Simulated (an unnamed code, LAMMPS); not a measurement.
**What do other settings change for aqueous NH4+ and Cl-, 0.9 mol of salt per kg of water at 330 K (186 atoms)?**

Density of this cell: 1.01 g/cm³. The cell holds 186 atoms: 1 N, 124 H, 60 O and 1 Cl. Cell: a = 12.297 Å, b = 12.297 Å, c = 12.297 Å, α = 90.0°, β = 90.0°, γ = 90.0°. 60 H2O, 1 NH4+, 1 Cl- placed at random, at 1.01 g/cm³; overlaps pushed apart, then 10 ps at 420 K with Joung-Cheatham ions (J. Phys. Chem. B 112, 9020 (2008)); MMFF94 bonds, angles, torsions, charges and radii (Halgren, J. Comput. Chem. 17, 490 (1996)) in harmonic and 12-6 forms; SPC/E water (Berendsen, Grigera and Straatsma, J. Phys. Chem. 91, 6269 (1987)). Snapshot after 20 ps at 330 K and fixed volume.

Geometry: as built.

Reference run: Kohn-Sham DFT, PBE+D3(BJ), PAW (set soft_2), plane waves (unnamed code), cutoff 420 eV, Γ point, fixed occupations.

| Item | Value |
| --- | --- |
| r.m.s. force component | 0.5274 eV/Å |
| pressure | -2.247 GPa |
| gap (highest filled to lowest empty level) | 3.823 eV |
| SCF cycles | 9 |
| time | 65 s on 4 threads of Arm Neoverse N1, shared host |

Variants, in no order:
A. k-mesh 2×2×2
B. cutoff 200 eV
C. cutoff 300 eV

Q: Order the variants from the smallest to the largest r.m.s. change of the forces.

A, C, B.

| variant | Δ force, r.m.s. (meV/Å) | share of r.m.s. force (%) |
| --- | --- | --- |
| A. k-mesh 2×2×2 | 0.605 | 0.115 |
| C. cutoff 300 eV | 20.8 | 3.95 |
| B. cutoff 200 eV | 567 | 107 |

[Hosts, paths, dates, database ids (printed as entryN), source tags and the programs' standing remarks are cut or masked in the printed files.]

[The MMFF94 radii named for the starting cell were scaled by 0.96; in molecules described by MMFF94, hydrogen bound to N, O or S took a small fixed 12-6 site in their place.]
